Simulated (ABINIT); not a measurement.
# SnS2 (P-3m1): a self-consistent loop beyond G0W0, cycle by cycle, part 3 of 3

How far does self-consistency move the gap of SnS2 (P-3m1)?

ABINIT 10.8.3; PBE and many-body steps on it, plane waves. Known limits of the many-body steps: not at the basis limit; no spin-orbit coupling; coarse k mesh.

So far. Step 11 (QSGW, cycle 3): Against the cycle before, the gap moves by +0.005 eV.

### Step 14. QSGW, cycle 4

This step: QSGW on PBE, plane waves, norm-conserving pseudopotentials.

run.abi

```
acell 3*1.0 Angstrom
rprim 
  3.645599877581 0.000000028408 0.000000000000
  -1.822799963392 3.157182091815 0.000000000000
  0.000000000000 0.000000000000 5.893400000000
ntypat 2
znucl 50 16
natom 3
typat 1 2 2
xred 
  0.000000000000 0.000000000000 0.000000000000
  0.333333333333 0.666666666667 0.252321583226
  0.666666666667 0.333333333333 0.747678416774
pp_dirpath "pseudos"
pseudos "Sn.upf, S.upf"
ecut 38
ngkpt 3 3 2
nshiftk 1
shiftk 0 0 0
kptopt 1
chksymbreak 0
istwfk *1
occopt 1
irdwfk 1
optdriver 4
nband 127
gwcalctyp 28
ecutsigx 38
symsigma 0
nkptgw 6
kptgw 
  0.0000000000 0.0000000000 0.0000000000
  0.3333333333 0.0000000000 0.0000000000
  0.3333333333 0.3333333333 0.0000000000
  0.0000000000 0.0000000000 0.5000000000
  0.3333333333 0.0000000000 0.5000000000
  0.3333333333 0.3333333333 0.5000000000
bdgw 
  12 31
  12 31
  12 31
  12 31
  12 31
  12 31
ecuteps 5
irdscr 1
ppmodel 1
irdqps 1
rhoqpmix 0.3
indata_prefix "in"
outdata_prefix "out"
tmpdata_prefix "tmp"
```

Run with:

```
> OMP_NUM_THREADS=1 mpirun -n 4 abinit run.abi > log
```

Numbers of over 12 decimals in the logs are rounded to 6 here.

What it wrote:

```text
.Version 10.8.3 of ABINIT. v10.8.2 released Aug 2026.

 Symmetries : space group P-3 m 1 (#164); Bravais hP (primitive hexag.)
[... echo of the input left out ...]
== DATASET  1 ==================================================================
-   mpi_nproc: 4, omp_nthreads: 1 (-1 if OMP is not activated)

--- !DatasetInfo
iteration_state: {dtset: 1, }
dimensions: {natom: 3, nkpt: 6, mband: 127, nsppol: 1, nspinor: 1, nspden: 1, mpw: 5179, }
cutoff_energies: {ecut:  38.0, pawecutdg:  -1.0, }
[...]
.  kptgw no:  4; Maximum DeltaE = (   0.008   0.000) for band index: 16
.  kptgw no:  5; Maximum DeltaE = (   0.001   0.003) for band index: 20
.  kptgw no:  6; Maximum DeltaE = (   0.001  -0.000) for band index: 19

== END DATASET(S) ==============================================================
================================================================================

 -outvars: echo values of variables after computation  --------
           etotal      0.0000000000E+00
            nband         127
             nkpt           6
          spgroup         164
 [... the other variables as echoed above ...]

 Calculation completed.
```

Run time: 91 s. Hardware: 4 MPI ranks of Intel Xeon Platinum 8488C (Sapphire Rapids), shared host; peak memory 1.4 GiB.

Numbers from this step:

* quasiparticle gap on the mesh: 3.021 eV
* gap of the density functional on the mesh: 1.875 eV
* k of the valence top: 0, 0, 0
* k of the conduction bottom: 0.3333, 0, 0.5
* least direct quasiparticle gap on the computed points: 3.062 eV

Against the cycle before, the gap moves by −0.004 eV.

### Step 15. Screening, 3×3×2 mesh, 127 bands, screening to 136.1 eV

This step: RPA screening on PBE, plane waves, norm-conserving pseudopotentials.

run.abi

```
acell 3*1.0 Angstrom
rprim 
  3.645599877581 0.000000028408 0.000000000000
  -1.822799963392 3.157182091815 0.000000000000
  0.000000000000 0.000000000000 5.893400000000
ntypat 2
znucl 50 16
natom 3
typat 1 2 2
xred 
  0.000000000000 0.000000000000 0.000000000000
  0.333333333333 0.666666666667 0.252321583226
  0.666666666667 0.333333333333 0.747678416774
pp_dirpath "pseudos"
pseudos "Sn.upf, S.upf"
ecut 38
ngkpt 3 3 2
nshiftk 1
shiftk 0 0 0
kptopt 1
chksymbreak 0
istwfk *1
occopt 1
irdwfk 1
optdriver 3
nband 127
ecuteps 5
inclvkb 2
awtr 1
symchi 1
gwcalctyp 28
mbpt_sciss 1.219 eV
nqptdm 1
qptdm 
  0 0 0
indata_prefix "in"
outdata_prefix "out"
tmpdata_prefix "tmp"
```

What it wrote:

```text
.Version 10.8.3 of ABINIT. v10.8.2 released Aug 2026.

 Symmetries : space group P-3 m 1 (#164); Bravais hP (primitive hexag.)
[... echo of the input left out ...]
== DATASET  1 ==================================================================
-   mpi_nproc: 4, omp_nthreads: 1 (-1 if OMP is not activated)

--- !DatasetInfo
iteration_state: {dtset: 1, }
dimensions: {natom: 3, nkpt: 6, mband: 127, nsppol: 1, nspinor: 1, nspden: 1, mpw: 5179, }
cutoff_energies: {ecut:  38.0, pawecutdg:  -1.0, }
[...]
[... chi0 elements left out ...]
 For q-point:  0.000010 0.000020 0.000030
  dielectric constant =   9.0580
  dielectric constant without local fields =  10.3830

  Average fulfillment of the sum rule on Im[epsilon] for q-point    1 :     67.16  [%]
[... wings left out ...]
== END DATASET(S) ==============================================================
================================================================================

 -outvars: echo values of variables after computation  --------
           etotal      0.0000000000E+00
            nband         127
             nkpt           6
          spgroup         164
 [... the other variables as echoed above ...]

 Calculation completed.
```

Elapsed: 13 s, on 4 MPI ranks; peak memory 0.84 GiB; 52 s of CPU time.

This step gave:

| Quantity | Value |
| --- | --- |
| ε∞ with local fields, on this mesh, along the program's q direction | 9.058 |
| the same without local fields | 10.38 |
| plasma frequency | 26.29 eV |
| plane waves in the screening matrix | 251 |

This screening uses the functional's bands under a rigid shift, the mean opening of the cycle before.

### Step 16. Screening, 3×3×2 mesh, 127 bands, screening to 136.1 eV

This step: RPA screening on PBE from quasiparticle energies and orbitals, plane waves, norm-conserving pseudopotentials.

Changes to run.abi since step 15:

```diff
@@ -30,7 +30,11 @@
 symchi 1
+irdqps 1
 gwcalctyp 28
-mbpt_sciss 1.219 eV
-nqptdm 1
+nqptdm 5
 qptdm 
-  0 0 0
+  0.3333333333 0.0000000000 0.0000000000
+  0.3333333333 0.3333333333 0.0000000000
+  0.0000000000 0.0000000000 0.5000000000
+  0.3333333333 0.0000000000 0.5000000000
+  0.3333333333 0.3333333333 0.5000000000
 indata_prefix "in"
```

mrgscr.stdin

```
2
merged
q0_SCR
out_SCR
1
```

Run with:

```
> OMP_NUM_THREADS=1 mpirun -n 4 abinit run.abi > log; mrgscr < mrgscr.stdin
```

What it wrote:

```text
.Version 10.8.3 of ABINIT. v10.8.2 released Aug 2026.

 Symmetries : space group P-3 m 1 (#164); Bravais hP (primitive hexag.)
[... echo of the input left out ...]
== DATASET  1 ==================================================================
-   mpi_nproc: 4, omp_nthreads: 1 (-1 if OMP is not activated)

--- !DatasetInfo
iteration_state: {dtset: 1, }
dimensions: {natom: 3, nkpt: 6, mband: 127, nsppol: 1, nspinor: 1, nspden: 1, mpw: 5179, }
cutoff_energies: {ecut:  38.0, pawecutdg:  -1.0, }
[...]
q-point number  1        q = ( 0.333333, 0.000000, 0.000000) [r.l.u.]
--------------------------------------------------------------------------------
[... chi0 elements left out ...]
  Average fulfillment of the sum rule on Im[epsilon] for q-point    2 :     72.09  [%]

--------------------------------------------------------------------------------
  q-point number  2        q = ( 0.333333, 0.333333, 0.000000) [r.l.u.]
--------------------------------------------------------------------------------
[... chi0 elements left out ...]
  Average fulfillment of the sum rule on Im[epsilon] for q-point    3 :     69.07  [%]

 [... 3 further q-points ...]
```

It took 16 s on 4 MPI ranks; peak memory 0.81 GiB; 64 s of CPU time.

This step gave:

| Item | Value |
| --- | --- |
| plasma frequency | 26.29 eV |
| plane waves in the screening matrix | 251 |

This screening reads the quasiparticle levels of the cycle before.

### Step 17. QSGW, cycle 5

This step: QSGW on PBE, plane waves, norm-conserving pseudopotentials.

Changes to run.abi since step 16:

```diff
@@ -24,12 +24,10 @@
 irdwfk 1
-optdriver 3
+optdriver 4
 nband 127
-ecuteps 5
-inclvkb 2
-awtr 1
-symchi 1
-irdqps 1
 gwcalctyp 28
-nqptdm 5
-qptdm 
+ecutsigx 38
+symsigma 0
+nkptgw 6
+kptgw 
+  0.0000000000 0.0000000000 0.0000000000
   0.3333333333 0.0000000000 0.0000000000
@@ -39,2 +37,14 @@
   0.3333333333 0.3333333333 0.5000000000
+bdgw 
+  12 31
+  12 31
+  12 31
+  12 31
+  12 31
+  12 31
+ecuteps 5
+irdscr 1
+ppmodel 1
+irdqps 1
+rhoqpmix 0.3
 indata_prefix "in"
```

Run with:

```
> OMP_NUM_THREADS=1 mpirun -n 4 abinit run.abi > log
```

What it wrote:

```text
.Version 10.8.3 of ABINIT. v10.8.2 released Aug 2026.

 Symmetries : space group P-3 m 1 (#164); Bravais hP (primitive hexag.)
[... echo of the input left out ...]
== DATASET  1 ==================================================================
-   mpi_nproc: 4, omp_nthreads: 1 (-1 if OMP is not activated)

--- !DatasetInfo
iteration_state: {dtset: 1, }
dimensions: {natom: 3, nkpt: 6, mband: 127, nsppol: 1, nspinor: 1, nspden: 1, mpw: 5179, }
cutoff_energies: {ecut:  38.0, pawecutdg:  -1.0, }
[...]
.  kptgw no:  4; Maximum DeltaE = (   0.003   0.000) for band index: 16
.  kptgw no:  5; Maximum DeltaE = (  -0.005   0.001) for band index: 20
.  kptgw no:  6; Maximum DeltaE = (   0.000   0.001) for band index: 20

== END DATASET(S) ==============================================================
================================================================================

 -outvars: echo values of variables after computation  --------
           etotal      0.0000000000E+00
            nband         127
             nkpt           6
          spgroup         164
 [... the other variables as echoed above ...]

 Calculation completed.
```

Run time: 99 s. Hardware: 4 MPI ranks; peak memory 1.4 GiB.

Numbers from this step:

| Quantity | Value |
| --- | --- |
| quasiparticle gap on the mesh | 3.019 eV |
| gap of the density functional on the mesh | 1.875 eV |
| k of the valence top | 0, 0, 0 |
| k of the conduction bottom | 0.3333, 0, 0.5 |
| least direct quasiparticle gap on the computed points | 3.065 eV |

Against the cycle before, the gap moves by −0.002 eV.

### Step 18. Side by side

Times are wall times on 4 MPI ranks of Intel Xeon Platinum 8488C (Sapphire Rapids), shared host, good to a factor of about two. A run's time includes the screening step that it read.

| run | mesh | bands | screening cutoff (eV) | DFT gap (eV) | gap on the mesh (eV) | direct (eV) | ε∞ used | time |
| --- | --- | --- | --- | --- | --- | --- | --- | --- |
| G0W0 | 3×3×2 | 127 | 136.1 | 1.875 | 2.742 | 2.811 | 11.39 | 35 s |
| QSGW, cycle 1 | 3×3×2 | 127 | 136.1 | 1.875 | 2.977 | 3.033 | 11.39 | 1.9 min |
| QSGW, cycle 2 | 3×3×2 | 127 | 136.1 | 1.875 | 3.020 | 3.063 | 9.11 | 2.1 min |
| QSGW, cycle 3 | 3×3×2 | 127 | 136.1 | 1.875 | 3.025 | 3.065 | 9.06 | 2 min |
| QSGW, cycle 4 | 3×3×2 | 127 | 136.1 | 1.875 | 3.021 | 3.062 | 9.05 | 1.9 min |
| QSGW, cycle 5 | 3×3×2 | 127 | 136.1 | 1.875 | 3.019 | 3.065 | 9.06 | 2.1 min |

### Step 19. What came out

- G0W0: 2.742 eV
- QSGW, cycle 1: 2.977 eV
- QSGW, cycle 2: 3.020 eV
- QSGW, cycle 3: 3.025 eV
- QSGW, cycle 4: 3.021 eV
- QSGW, cycle 5: 3.019 eV
- known limits: not at the basis limit; no spin-orbit coupling; coarse k mesh

In words: Only the bands that the input lists are updated; the others, empty or deep, keep the functional's energies or take a rigid shift. QSGW ends at 3.02 eV, +0.28 eV from G0W0, after 5 cycles that took 9.7 min beside the first screening; the last moved the gap by 0.002 eV. Bands and cutoff are finite, so the gap is not at the basis limit. The miss can reach some tenths of an eV and take either sign; the mesh is an error of its own. A denser mesh or path gives a starting gap of 1.38 eV: the GW mesh misses a band edge, so its gaps are not the fundamental one. The 3×3×2 mesh is coarse for this cell, which bears on the long-range parts of exchange and screening. In the updated screening the q = 0 part is built from Kohn-Sham bands under a rigid shift, the other q from the quasiparticle levels. The many-body steps are scalar-relativistic: spin-orbit coupling is not in them.

[Paths, hosts, dates, memory and timing lines, banners, echoed tables and standing remarks are left out of the program output.]

[Logs are printed without paths, hosts, clocks, repeated set-up lines and the standing remarks that a program may print on its own settings, such as how far it seeks lower states.]

[Runs of the session that timed out or met a known fault of the program may be left out.]

[Hosts, paths, dates, database ids (printed as entryN), source tags and the programs' standing remarks are cut or masked in the printed files.]

[G0W0 gaps are taken among the corrected bands and points alone; a level outside them can change the order at an edge.]

[Where the unnamed code stands beside ABINIT at settings called matched, ABINIT's density can come from a denser mesh and the files from another edition; pairs whose starting gaps differed by over 0.03 eV were left out, so agreement reads better than it is.]
